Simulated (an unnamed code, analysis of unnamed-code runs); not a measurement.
# A hop of F in Ba2ZnF6 (I4/mmm), charge +1, part 2 of 3

How high is the barrier when F changes place in Ba2ZnF6 (I4/mmm)? The case: V_F hop (2.9 Å), charge +1, in a cell of 54 host atoms with 1 F taken out.

unnamed code; plane-wave PAW DFT, PBEsol; nudged elastic band between two relaxed defect structures at fixed charge in a uniform background.

So far: Starting point; Relaxation of the start point, charge +1; Relaxation of the end point, charge +1.

### Step 4. Nudged elastic band, charge +1

5 movable images are laid between the ends on a pair-potential path, which keeps atoms from colliding in the first guess. Each image feels the true force across the path and a spring force along it. The highest image is set to climb to the top of the path.

This step: plane-wave PAW DFT, PBEsol; nudged elastic band between two relaxed defect structures at fixed charge in a uniform background.

File qp1.neb/input.yaml:

```yaml
crystal:
  lattice:
    - [0.0, -8.21403502, 0.0]
    - [12.32105253, 0.0, 0.0]
    - [-2.05350875, 2.05350875, 7.92981408]
  atoms:
    - { symbol: Ba, position: [0.42318781, 0.27889653, 0.69375168] }
    - { symbol: Ba, position: [0.07615504, 0.04918669, 0.30148055] }
    - { symbol: Zn, position: [0.24973041, 0.1678241, 0.00108422] }
    - { symbol: F, position: [0.30783981, 0.2076745, 0.24155259] }
    - { symbol: F, position: [0.18703036, 0.12958986, 0.7604011] }
    - { symbol: F, position: [0.19184433, -0.00061635, -0.00197072] }
    - { symbol: F, position: [0.12272218, 0.24802228, 0.50067735] }
    - { symbol: F, position: [0.3756503, 0.0820873, 0.49792412] }
    - { symbol: F, position: [0.0002788, 0.2135546, 0.00154149] }
    - { symbol: Ba, position: [0.42209919, 0.61778417, 0.69166314] }
    - { symbol: Ba, position: [0.07518482, 0.38019248, 0.30868735] }
    - { symbol: Zn, position: [0.24530579, 0.50025007, 0.00047227] }
    - { symbol: F, position: [0.33338901, 0.54063682, 0.23618406] }
    - { symbol: F, position: [0.21234449, 0.46140579, 0.76419806] }
    - { symbol: F, position: [0.30825509, 0.33926395, 0.00152655] }
    - { symbol: F, position: [0.12054601, 0.58239157, 0.48973031] }
    - { symbol: F, position: [0.37179661, 0.41596937, 0.49794851] }
    - { symbol: F, position: [0.00011868, 0.49997453, 0.00070715] }
    - { symbol: Ba, position: [0.42579061, 0.95123341, 0.70030916] }
    - { symbol: Ba, position: [0.07784779, 0.72419455, 0.30713048] }
    - { symbol: Zn, position: [0.24943816, 0.83236112, -0.00139013] }
    - { symbol: F, position: [0.30714209, 0.87210426, 0.23960848] }
    - { symbol: F, position: [0.18784094, 0.78931809, 0.75777482] }
    - { symbol: F, position: [0.30712774, 0.66179596, -0.00011764] }
    - { symbol: F, position: [0.12724853, 0.91918596, 0.50414059] }
    - { symbol: F, position: [0.37354011, 0.75183009, 0.50003355] }
    - { symbol: F, position: [-0.00030886, 0.78680472, -0.00100513] }
    - { symbol: Ba, position: [0.92213624, 0.27622584, 0.69338197] }
    - { symbol: Ba, position: [0.57420411, 0.0491483, 0.30013953] }
    - { symbol: Zn, position: [0.75051008, 0.16800121, 0.00188306] }
    - { symbol: F, position: [0.81207661, 0.21122237, 0.24270862] }
    - { symbol: F, position: [0.69292682, 0.12829325, 0.76089614] }
    - { symbol: F, position: [0.80805419, 0.00103549, 0.00261246] }
    - { symbol: F, position: [0.62645149, 0.24853424, 0.50050526] }
    - { symbol: F, position: [0.87272861, 0.08123122, 0.49631992] }
    - { symbol: F, position: [0.49985224, 0.13172428, 0.00027711] }
    - { symbol: Ba, position: [0.92479485, 0.62021674, 0.69178132] }
    - { symbol: Ba, position: [0.577907, 0.38264311, 0.30893129] }
    - { symbol: Zn, position: [0.75470791, 0.50005868, 8.045e-05] }
    - { symbol: F, position: [0.78739025, 0.5389256, 0.23632805] }
    - { symbol: F, position: [0.66718519, 0.45973517, 0.76428216] }
    - { symbol: F, position: [0.69256261, 0.33854283, 0.00046449] }
    - { symbol: F, position: [0.62820349, 0.58446933, 0.50269564] }
    - { symbol: F, position: [0.87950071, 0.41804167, 0.51074703] }
    - { symbol: Ba, position: [0.92385023, 0.95123448, 0.6990256] }
    - { symbol: Ba, position: [0.57679478, 0.72149268, 0.30674325] }
    - { symbol: Zn, position: [0.75023988, 0.83254774, -0.00058741] }
    - { symbol: F, position: [0.81286669, 0.87074578, 0.24009335] }
    - { symbol: F, position: [0.69219284, 0.79277142, 0.75894702] }
    - { symbol: F, position: [0.69177729, 0.66103222, -0.00107606] }
    - { symbol: F, position: [0.62436134, 0.91833176, 0.50257313] }
    - { symbol: F, position: [0.87726723, 0.75236401, 0.49981448] }
    - { symbol: F, position: [0.50007674, 0.86849727, 0.00013409] }
total_charge: 1
basis:
  ecutwfc: 420
  xc_grid: 2
hamiltonian:
  xc: pbesol
kpoints:
  mp_grid: { grid: [1, 1, 1], shift: [0.25, 0.25, 0.25] }
scf:
  occupations: { method: fixed }
  max_iter: 120
output:
  forces: true
neb:
  images: 5
  f_tol: 0.04
  climbing: true
  initial_path: idpp
  max_iterations: 45
  order_check: false
  final_atoms:
    - { symbol: Ba, position: [0.42581581, 0.27837283, 0.69005045] }
    - { symbol: Ba, position: [0.07346499, 0.05428556, 0.30991257] }
[... 7 atom lines left out ...]
    - { symbol: Ba, position: [0.42466859, 0.61183575, 0.68962376] }
[... 1 atom line left out ...]
    - { symbol: Zn, position: [0.24825552, 0.48710563, -0.00099727] }
    - { symbol: F, position: [0.29630665, 0.56604125, 0.22776093] }
    - { symbol: F, position: [0.18021964, 0.48228713, 0.76713888] }
    - { symbol: F, position: [0.3079617, 0.33290508, 0.00282945] }
[... 2 atom lines left out ...]
    - { symbol: F, position: [-0.00290191, 0.47114671, -0.00148271] }
[... 2 atom lines left out ...]
    - { symbol: Zn, position: [0.25110165, 0.84550506, 0.00068879] }
[... 2 atom lines left out ...]
    - { symbol: F, position: [0.4852871, 0.53702233, -0.00243707] }
[... 14 atom lines left out ...]
    - { symbol: Zn, position: [0.73849989, 0.49927498, -0.00058822] }
[... 1 atom line left out ...]
    - { symbol: F, position: [0.684015, 0.45646356, 0.75745311] }
[... 4 atom lines left out ...]
    - { symbol: Ba, position: [0.58151747, 0.71682126, 0.3059515] }
[... 3 atom lines left out ...]
    - { symbol: F, position: [0.75001304, 0.66688367, 0.00286144] }
[... 2 atom lines left out ...]
    - { symbol: F, position: [0.50265091, 0.86162658, 0.0023858] }
```

Started as:

```console
dft run input.yaml --threads 4 --pin off --max-ram 14131MiB --backend cpu --events-out ev --progress --plain --runs-dir out
```

Numbers of over 12 decimals in the logs are rounded to 6 here.

The log of the run:

```text
[...]
Warning: neb: disabling space-group detection — the band's intermediate images generally break the endpoint symmetry, so the full k-mesh is solved, and no spatial operation symmetrises the density, except that a semilocal band can use its path's symmetry [...]
[...]
parallel-image band execution: 4 concurrent image workers
NEB image 0
Crystal: 53 atoms, lattice volume = 802.541 Å³
Basis set: ecut = 420 eV, 15695 PW (Γ), exchange–correlation on 120×180×120 points (8 copies of the dense FFT grid, shifted against one another)
Bands: 271, of which v1, the nominal top of the filled ones, is band 218 counted from 1 (217 counted from 0)
Symmetry: 1 space group operations
k-points: 1
[...]
SCF iter   1: F=—  HF=-118140.287034 eV  |F-HF|=—  |Δ(HF+E_count)|=         —  Δρ=8.77e-3  dr2=4.50e-1  ethr=1.77e-3  ⟨swp⟩=5.0  Hψ=912  notcnv=0  defer=51
[...]
SCF iter  10: F=-118140.163394 eV  HF=-118140.163394 eV  |F-HF|=1.16e-8  |Δ(HF+E_count)|=   7.39e-8  Δρ=3.37e-6  dr2=9.37e-8  ethr=2.29e-11  ⟨swp⟩=4.0  Hψ=846  notcnv=0
SCF 1 converged in 10 iterations: F = -118140.163394 eV  dr2 = 9.37e-8
[...]
NSCF: frozen V_eff on 1 k-points
NEB image 6
SCF iter   1: F=—  HF=-118140.212960 eV  |F-HF|=—  |Δ(HF+E_count)|=         —  Δρ=8.73e-3  dr2=4.40e-1  ethr=1.77e-3  ⟨swp⟩=5.0  Hψ=910  notcnv=0  defer=51
[...]
SCF iter  11: F=-118140.093004 eV  HF=-118140.093004 eV  |F-HF|=9.60e-9  |Δ(HF+E_count)|=   5.81e-8  Δρ=2.64e-6  dr2=4.64e-8  ethr=2.29e-11  ⟨swp⟩=4.0  Hψ=705  notcnv=0
SCF 2 converged in 11 iterations: F = -118140.093004 eV  dr2 = 4.64e-8
[...]
NEB end point (image 0): max|allowed force component| = 1.024e-2 eV/Å (the criterion of neb.relax_end_points is 1.000e-2)
NEB end point (image 6): max|allowed force component| = 1.034e-2 eV/Å (the criterion of neb.relax_end_points is 1.000e-2)
NEB image 1
SCF iter   1: F=—  HF=-118140.151021 eV  |F-HF|=—  |Δ(HF+E_count)|=         —  Δρ=8.78e-3  dr2=4.40e-1  ethr=1.77e-3  ⟨swp⟩=5.0  Hψ=912  notcnv=0  defer=51
[...]
SCF iter  10: F=-118140.029674 eV  HF=-118140.029674 eV  |F-HF|=1.64e-8  |Δ(HF+E_count)|=   6.16e-8  Δρ=2.91e-6  dr2=7.04e-8  ethr=2.29e-11  ⟨swp⟩=4.0  Hψ=846  notcnv=0
SCF 3 converged in 10 iterations: F = -118140.029674 eV  dr2 = 7.04e-8
NEB image 2
SCF iter   1: F=—  HF=-118139.926669 eV  |F-HF|=—  |Δ(HF+E_count)|=         —  Δρ=8.78e-3  dr2=4.36e-1  ethr=1.77e-3  ⟨swp⟩=5.0  Hψ=912  notcnv=0  defer=51
[...]
SCF iter  10: F=-118139.805786 eV  HF=-118139.805786 eV  |F-HF|=1.43e-8  |Δ(HF+E_count)|=   9.08e-9  Δρ=2.62e-6  dr2=5.57e-8  ethr=2.29e-11  ⟨swp⟩=4.0  Hψ=846  notcnv=0
SCF 4 converged in 10 iterations: F = -118139.805786 eV  dr2 = 5.57e-8
NEB image 3
SCF iter   1: F=—  HF=-118139.804606 eV  |F-HF|=—  |Δ(HF+E_count)|=         —  Δρ=8.78e-3  dr2=4.37e-1  ethr=1.77e-3  ⟨swp⟩=5.0  Hψ=912  notcnv=0  defer=51
[...]
SCF iter  10: F=-118139.683213 eV  HF=-118139.683213 eV  |F-HF|=1.72e-8  |Δ(HF+E_count)|=   7.01e-9  Δρ=2.57e-6  dr2=5.36e-8  ethr=2.29e-11  ⟨swp⟩=4.0  Hψ=846  notcnv=0
SCF 5 converged in 10 iterations: F = -118139.683213 eV  dr2 = 5.36e-8
NEB image 4
SCF iter   1: F=—  HF=-118139.873801 eV  |F-HF|=—  |Δ(HF+E_count)|=         —  Δρ=8.75e-3  dr2=4.34e-1  ethr=1.77e-3  ⟨swp⟩=5.0  Hψ=912  notcnv=0  defer=51
[...]
SCF iter  10: F=-118139.753634 eV  HF=-118139.753634 eV  |F-HF|=2.49e-8  |Δ(HF+E_count)|=   4.49e-8  Δρ=2.80e-6  dr2=6.47e-8  ethr=2.29e-11  ⟨swp⟩=4.0  Hψ=846  notcnv=0
SCF 6 converged in 10 iterations: F = -118139.753634 eV  dr2 = 6.47e-8
NEB image 5
SCF iter   1: F=—  HF=-118140.077355 eV  |F-HF|=—  |Δ(HF+E_count)|=         —  Δρ=8.72e-3  dr2=4.34e-1  ethr=1.77e-3  ⟨swp⟩=5.0  Hψ=912  notcnv=0  defer=51
[...]
SCF iter  10: F=-118139.957856 eV  HF=-118139.957856 eV  |F-HF|=2.04e-8  |Δ(HF+E_count)|=   1.06e-7  Δρ=3.20e-6  dr2=8.18e-8  ethr=2.29e-11  ⟨swp⟩=4.0  Hψ=920  notcnv=0
SCF 7 converged in 10 iterations: F = -118139.957856 eV  dr2 = 8.18e-8
NEB iter   1: max|band force component| = 1.074e0 eV/Å  barrier→ = 0.4802 eV  barrier← = 0.4098 eV  Δτ_max = 0.1986 Å  (71 SCF iters)
NEB image 1
[...]
SCF iter   9: F=-118140.054073 eV  HF=-118140.054073 eV  |F-HF|=2.38e-8  |Δ(HF+E_count)|=   5.37e-8  Δρ=1.67e-6  dr2=2.48e-8  ethr=2.29e-11  ⟨swp⟩=3.0  Hψ=1142  notcnv=0
SCF 8 converged in 9 iterations: F = -118140.054073 eV  dr2 = 2.48e-8
NEB image 2
[...]
SCF iter   9: F=-118139.866992 eV  HF=-118139.866992 eV  |F-HF|=3.38e-8  |Δ(HF+E_count)|=   2.66e-8  Δρ=3.30e-6  dr2=8.68e-8  ethr=2.29e-11  ⟨swp⟩=3.0  Hψ=1136  notcnv=0
SCF 9 converged in 9 iterations: F = -118139.866992 eV  dr2 = 8.68e-8
NEB image 3
[...]
SCF iter   9: F=-118139.769063 eV  HF=-118139.769063 eV  |F-HF|=3.62e-8  |Δ(HF+E_count)|=   6.91e-9  Δρ=3.40e-6  dr2=9.02e-8  ethr=2.29e-11  ⟨swp⟩=3.0  Hψ=1140  notcnv=0
SCF 10 converged in 9 iterations: F = -118139.769063 eV  dr2 = 9.02e-8
NEB image 4
[...]
SCF iter   9: F=-118139.814517 eV  HF=-118139.814517 eV  |F-HF|=4.05e-8  |Δ(HF+E_count)|=   3.46e-8  Δρ=3.10e-6  dr2=7.85e-8  ethr=2.29e-11  ⟨swp⟩=3.0  Hψ=1140  notcnv=0
SCF 11 converged in 9 iterations: F = -118139.814517 eV  dr2 = 7.85e-8
NEB image 5
[...]
SCF iter   9: F=-118139.983313 eV  HF=-118139.983313 eV  |F-HF|=2.46e-8  |Δ(HF+E_count)|=   4.89e-8  Δρ=1.72e-6  dr2=2.38e-8  ethr=2.29e-11  ⟨swp⟩=3.0  Hψ=934  notcnv=0
SCF 12 converged in 9 iterations: F = -118139.983313 eV  dr2 = 2.38e-8
NEB iter   2: max|band force component| = 5.265e-1 eV/Å  barrier→ = 0.3943 eV  barrier← = 0.3239 eV  Δτ_max = 0.0780 Å  (45 SCF iters)
NEB image 1
[...]
SCF iter   9: F=-118140.108414 eV  HF=-118140.108414 eV  |F-HF|=1.20e-8  |Δ(HF+E_count)|=   1.50e-8  Δρ=1.24e-6  dr2=1.22e-8  ethr=2.29e-11  ⟨swp⟩=4.0  Hψ=846  notcnv=0
SCF 13 converged in 9 iterations: F = -118140.108414 eV  dr2 = 1.22e-8
NEB image 2
[...]
SCF iter   9: F=-118139.993576 eV  HF=-118139.993576 eV  |F-HF|=2.22e-8  |Δ(HF+E_count)|=   4.62e-8  Δρ=1.60e-6  dr2=2.20e-8  ethr=2.29e-11  ⟨swp⟩=3.0  Hψ=936  notcnv=0
SCF 14 converged in 9 iterations: F = -118139.993576 eV  dr2 = 2.20e-8
NEB image 3
[...]
SCF iter   9: F=-118139.923135 eV  HF=-118139.923135 eV  |F-HF|=2.37e-8  |Δ(HF+E_count)|=   5.48e-8  Δρ=1.71e-6  dr2=2.43e-8  ethr=2.29e-11  ⟨swp⟩=3.0  Hψ=936  notcnv=0
SCF 15 converged in 9 iterations: F = -118139.923135 eV  dr2 = 2.43e-8
[...]
NEB iter   6: max|band force component| = 3.856e-2 eV/Å  barrier→ = 0.1994 eV  barrier← = 0.1290 eV  CI = image 3  Δτ_max = 0.0298 Å  (39 SCF iters)
[...]
NEB iter   7: max|band force component| = 1.090e-1 eV/Å  barrier→ = 0.1985 eV  barrier← = 0.1281 eV  CI = image 3  Δτ_max = 0.0161 Å  (7 SCF iters)
NEB image 1
[...]
SCF iter   6: F=-118140.117882 eV  HF=-118140.117882 eV  |F-HF|=1.03e-7  |Δ(HF+E_count)|=   7.03e-8  Δρ=4.27e-6  dr2=9.57e-8  ethr=2.29e-11  ⟨swp⟩=4.0  Hψ=929  notcnv=0
SCF 34 converged in 6 iterations: F = -118140.117882 eV  dr2 = 9.57e-8
NEB image 2
[...]
SCF iter   7: F=-118140.015163 eV  HF=-118140.015163 eV  |F-HF|=2.88e-9  |Δ(HF+E_count)|=   3.32e-9  Δρ=1.39e-6  dr2=1.88e-8  ethr=2.29e-11  ⟨swp⟩=4.0  Hψ=927  notcnv=0
SCF 35 converged in 7 iterations: F = -118140.015163 eV  dr2 = 1.88e-8
NEB image 3
[...]
SCF iter   7: F=-118139.965765 eV  HF=-118139.965765 eV  |F-HF|=3.46e-9  |Δ(HF+E_count)|=   7.07e-8  Δρ=1.49e-6  dr2=1.79e-8  ethr=2.29e-11  ⟨swp⟩=2.0  Hψ=916  notcnv=0
SCF 36 converged in 7 iterations: F = -118139.965765 eV  dr2 = 1.79e-8
NEB image 4
[...]
SCF iter   7: F=-118139.994127 eV  HF=-118139.994127 eV  |F-HF|=2.18e-9  |Δ(HF+E_count)|=   3.17e-8  Δρ=1.79e-6  dr2=3.53e-8  ethr=2.29e-11  ⟨swp⟩=4.0  Hψ=928  notcnv=0
SCF 37 converged in 7 iterations: F = -118139.994127 eV  dr2 = 3.53e-8
NEB image 5
[...]
SCF iter   7: F=-118140.065342 eV  HF=-118140.065342 eV  |F-HF|=4.38e-9  |Δ(HF+E_count)|=   2.62e-8  Δρ=1.56e-6  dr2=2.83e-8  ethr=2.29e-11  ⟨swp⟩=4.0  Hψ=929  notcnv=0
SCF 38 converged in 7 iterations: F = -118140.065342 eV  dr2 = 2.83e-8
NEB image 1
[...]
NEB image 2
[...]
NEB image 4
[...]
NEB image 5
[...]
NEB image 3
[...]
the band table was solved once a step of the walk had ended and its energy, with any forces and stress, was formed, with the checks that follow a solve (1197 applications of the Hamiltonian). They found nothing against the state; [...]
NEB iter   8: max|band force component| = 2.852e-2 eV/Å  barrier→ = 0.1976 eV  barrier← = 0.1272 eV  CI = image 3  Δτ_max = 0.0000 Å  (34 SCF iters)
SCF converged after 7 iterations
Free energy (F): -118139.965765 eV
[...]
Internal energy: -118139.965765 eV  (E = F + TS)
E sigma→0 (E₀):  -118139.965765 eV
Fermi energy:    5.431480 eV
[...]
--- Forces (eV/Å), atoms counted from 1 ---
  atom   1  Ba     0.00442412     0.00315580    -0.00762452
  atom   2  Ba    -0.00176860     0.00274923    -0.00233364
  [... 7 atoms left out ...]
  atom  10  Ba    -0.00331219     0.00304488     0.02060178
  [... 1 atom left out ...]
  atom  12  Zn    -0.00519526     0.00962670    -0.00658859
  atom  13  F     -0.00131908    -0.00641669     0.01213341
  atom  14  F      0.00363614    -0.00403291    -0.01515302
  atom  15  F     -0.00332892    -0.00076311    -0.00136417
  [... 2 atoms left out ...]
  atom  18  F      0.00548893     0.00669548    -0.00030443
  [... 2 atoms left out ...]
  atom  21  Zn     0.00063289    -0.00529214    -0.00659380
  [... 2 atoms left out ...]
  atom  24  F      0.01325620    -0.00422745     0.00910601
  [... 21 atoms left out ...]
  atom  46  Ba     0.00322120     0.00467154    -0.01267793
  [... 3 atoms left out ...]
  atom  50  F     -0.01936756    -0.00043254    -0.00462789
  [... 3 atoms left out ...]
  max |Σ_I F_I| component: 1.76e-4 eV/Å
--- Band table (eV) ---
[...]
this run last wrote the band of iteration 8 to <dir>; this run last wrote the band within `neb.f_tol` of iteration 6 to <dir>
--- NEB band (7 images, 8 band iterations, 322 SCF iterations) ---
  forward barrier  = 0.197628 eV
  backward barrier = 0.127239 eV
  climbing image's point = of an order that was not read
  energies are F+E_penalty+E_count in eV, relative to image 0
  image     s (Å)  Δ vs image 0  max|band force component| (eV/Å)
      0    0.0000      0.000000                                 —
      1    0.5024      0.045512                          1.893e-2
      2    1.0048      0.148230                          2.517e-2
  *   3    1.5072      0.197628                          2.600e-2
      4    1.9166      0.169267                          2.619e-2
      5    2.3261      0.098052                          2.852e-2
      6    2.7357      0.070389                                 —
  climbing-image geometry (image 3):
  cell:  # Å, volume = 802.5413 Å³
    - [0.0, -8.21403502, 0.0]
    - [12.32105253, 0.0, 0.0]
    - [-2.05350875, 2.05350875, 7.92981408]
  atoms:
    - { symbol: Ba, position: [0.422414, 0.276852, 0.690540] }
    - { symbol: Ba, position: [0.074113, 0.051085, 0.304591] }
    - { symbol: Zn, position: [0.251524, 0.169653, -3.345451041784641e-5] }
    - { symbol: F, position: [0.307041, 0.208948, 0.240128] }
    - { symbol: F, position: [0.191377, 0.129161, 0.759343] }
    - { symbol: F, position: [0.193155, 0.002180, -0.000754] }
    - { symbol: F, position: [0.121460, 0.248536, 0.500026] }
    - { symbol: F, position: [0.375498, 0.079230, 0.491171] }
    - { symbol: F, position: [0.000839, 0.212604, -0.002306] }
    - { symbol: Ba, position: [0.418707, 0.613841, 0.688922] }
    - { symbol: Ba, position: [0.070296, 0.382904, 0.306592] }
    - { symbol: Zn, position: [0.246224, 0.491510, 0.000788] }
    - { symbol: F, position: [0.293525, 0.539828, 0.240628] }
    - { symbol: F, position: [0.173754, 0.460818, 0.760855] }
    - { symbol: F, position: [0.319194, 0.336427, -0.001010] }
    - { symbol: F, position: [0.114541, 0.582429, 0.496760] }
    - { symbol: F, position: [0.367694, 0.414014, 0.498760] }
    - { symbol: F, position: [-0.005079, 0.484378, -0.000552] }
    - { symbol: Ba, position: [0.430288, 0.950480, 0.697576] }
    - { symbol: Ba, position: [0.075410, 0.720554, 0.308673] }
    - { symbol: Zn, position: [0.253733, 0.845395, 0.000250] }
    - { symbol: F, position: [0.317691, 0.855523, 0.233779] }
    - { symbol: F, position: [0.199776, 0.775985, 0.767545] }
    - { symbol: F, position: [0.417835, 0.602651, 0.001076] }
    - { symbol: F, position: [0.129368, 0.917822, 0.505710] }
    - { symbol: F, position: [0.374576, 0.751661, 0.501275] }
    - { symbol: F, position: [0.015016, 0.794067, 0.001983] }
    - { symbol: Ba, position: [0.921816, 0.281875, 0.695249] }
    - { symbol: Ba, position: [0.580175, 0.050105, 0.299488] }
    - { symbol: Zn, position: [0.750967, 0.168725, 0.000466] }
    - { symbol: F, position: [0.812042, 0.208226, 0.241592] }
    - { symbol: F, position: [0.688969, 0.127073, 0.759218] }
    - { symbol: F, position: [0.812993, 0.001753, 0.001649] }
    - { symbol: F, position: [0.625600, 0.248307, 0.498814] }
    - { symbol: F, position: [0.874748, 0.083636, 0.499917] }
    - { symbol: F, position: [0.500830, 0.128548, 0.001162] }
    - { symbol: Ba, position: [0.917237, 0.617323, 0.695917] }
    - { symbol: Ba, position: [0.573210, 0.381394, 0.305969] }
    - { symbol: Zn, position: [0.749999, 0.500179, -0.000162] }
    - { symbol: F, position: [0.781734, 0.538917, 0.236359] }
    - { symbol: F, position: [0.662962, 0.458349, 0.763201] }
    - { symbol: F, position: [0.690242, 0.336314, 0.000398] }
    - { symbol: F, position: [0.622570, 0.582447, 0.499298] }
    - { symbol: F, position: [0.869621, 0.417290, 0.502727] }
    - { symbol: Ba, position: [0.923069, 0.953237, 0.698165] }
    - { symbol: Ba, position: [0.580852, 0.719935, 0.309742] }
    - { symbol: Zn, position: [0.759467, 0.833789, -0.000376] }
    - { symbol: F, position: [0.815925, 0.874930, 0.241005] }
    - { symbol: F, position: [0.694964, 0.796716, 0.758895] }
    - { symbol: F, position: [0.747126, 0.664911, -0.002258] }
    - { symbol: F, position: [0.627240, 0.919589, 0.500969] }
    - { symbol: F, position: [0.880097, 0.753017, 0.506128] }
    - { symbol: F, position: [0.503554, 0.867712, 0.000426] }
```

The job ended after 8.5 min (4 threads of Arm Neoverse V2, shared host; peak memory 4.8 GiB; 23 min of CPU time).

Reading the cycles: dr2 is the Hartree energy of the density residual (eV), the measure of convergence; HF is the Harris–Foulkes estimate of the energy, which meets the free energy F at convergence.

The path, image by image:

```csv
image,path (Å),energy (eV),"F24: x, y, z (Å)"
0,0.000,0.0000,"8.154, -2.523, -0.001"
1,0.502,0.0455,"8.013, -2.774, 0.008"
2,1.005,0.1482,"7.744, -3.097, 0.009"
3,1.507,0.1976,"7.423, -3.430, 0.009"
4,1.917,0.1693,"7.131, -3.678, 0.003"
5,2.326,0.0981,"6.843, -3.884, -0.001"
6,2.736,0.0704,"6.622, -3.991, -0.019"
```

Numbers from this step:

```yaml
free_energy: -118139.9658 eV
barrier_forward: 0.1976 eV
barrier_backward: 0.1272 eV
end_less_start: 0.07039 eV
hop_length: 2.122 Å
```

Track of the atom that was set to move:

```csv
image,x (Å),y (Å),z (Å),nearest neighbour,distance (Å)
0,8.154,-2.523,-0.001,Zn,2.056
1,8.013,-2.774,0.008,Zn,2.027
2,7.744,-3.097,0.009,Zn,1.976
3,7.423,-3.43,0.009,Zn,1.964
4,7.131,-3.678,0.003,Zn,1.984
5,6.843,-3.884,-0.001,Zn,2.029
6,6.622,-3.991,-0.019,Zn,2.046
```

The band met its tolerance of 0.04 eV/Å after 8 iterations, with image 3 on top (the start counts as 0). F24, which moves farthest between the ends, has 2 Zn at 2.06 to 2.16 Å nearest at the start and 1 Zn at 1.96 Å at the top.

[end of part 2 of 3]

[Logs are printed without paths, hosts, clocks, repeated set-up lines and the standing remarks that a program may print on its own settings, such as how far it seeks lower states.]

[Hosts, paths, dates, database ids (printed as entryN), source tags and the programs' standing remarks are cut or masked in the printed files.]
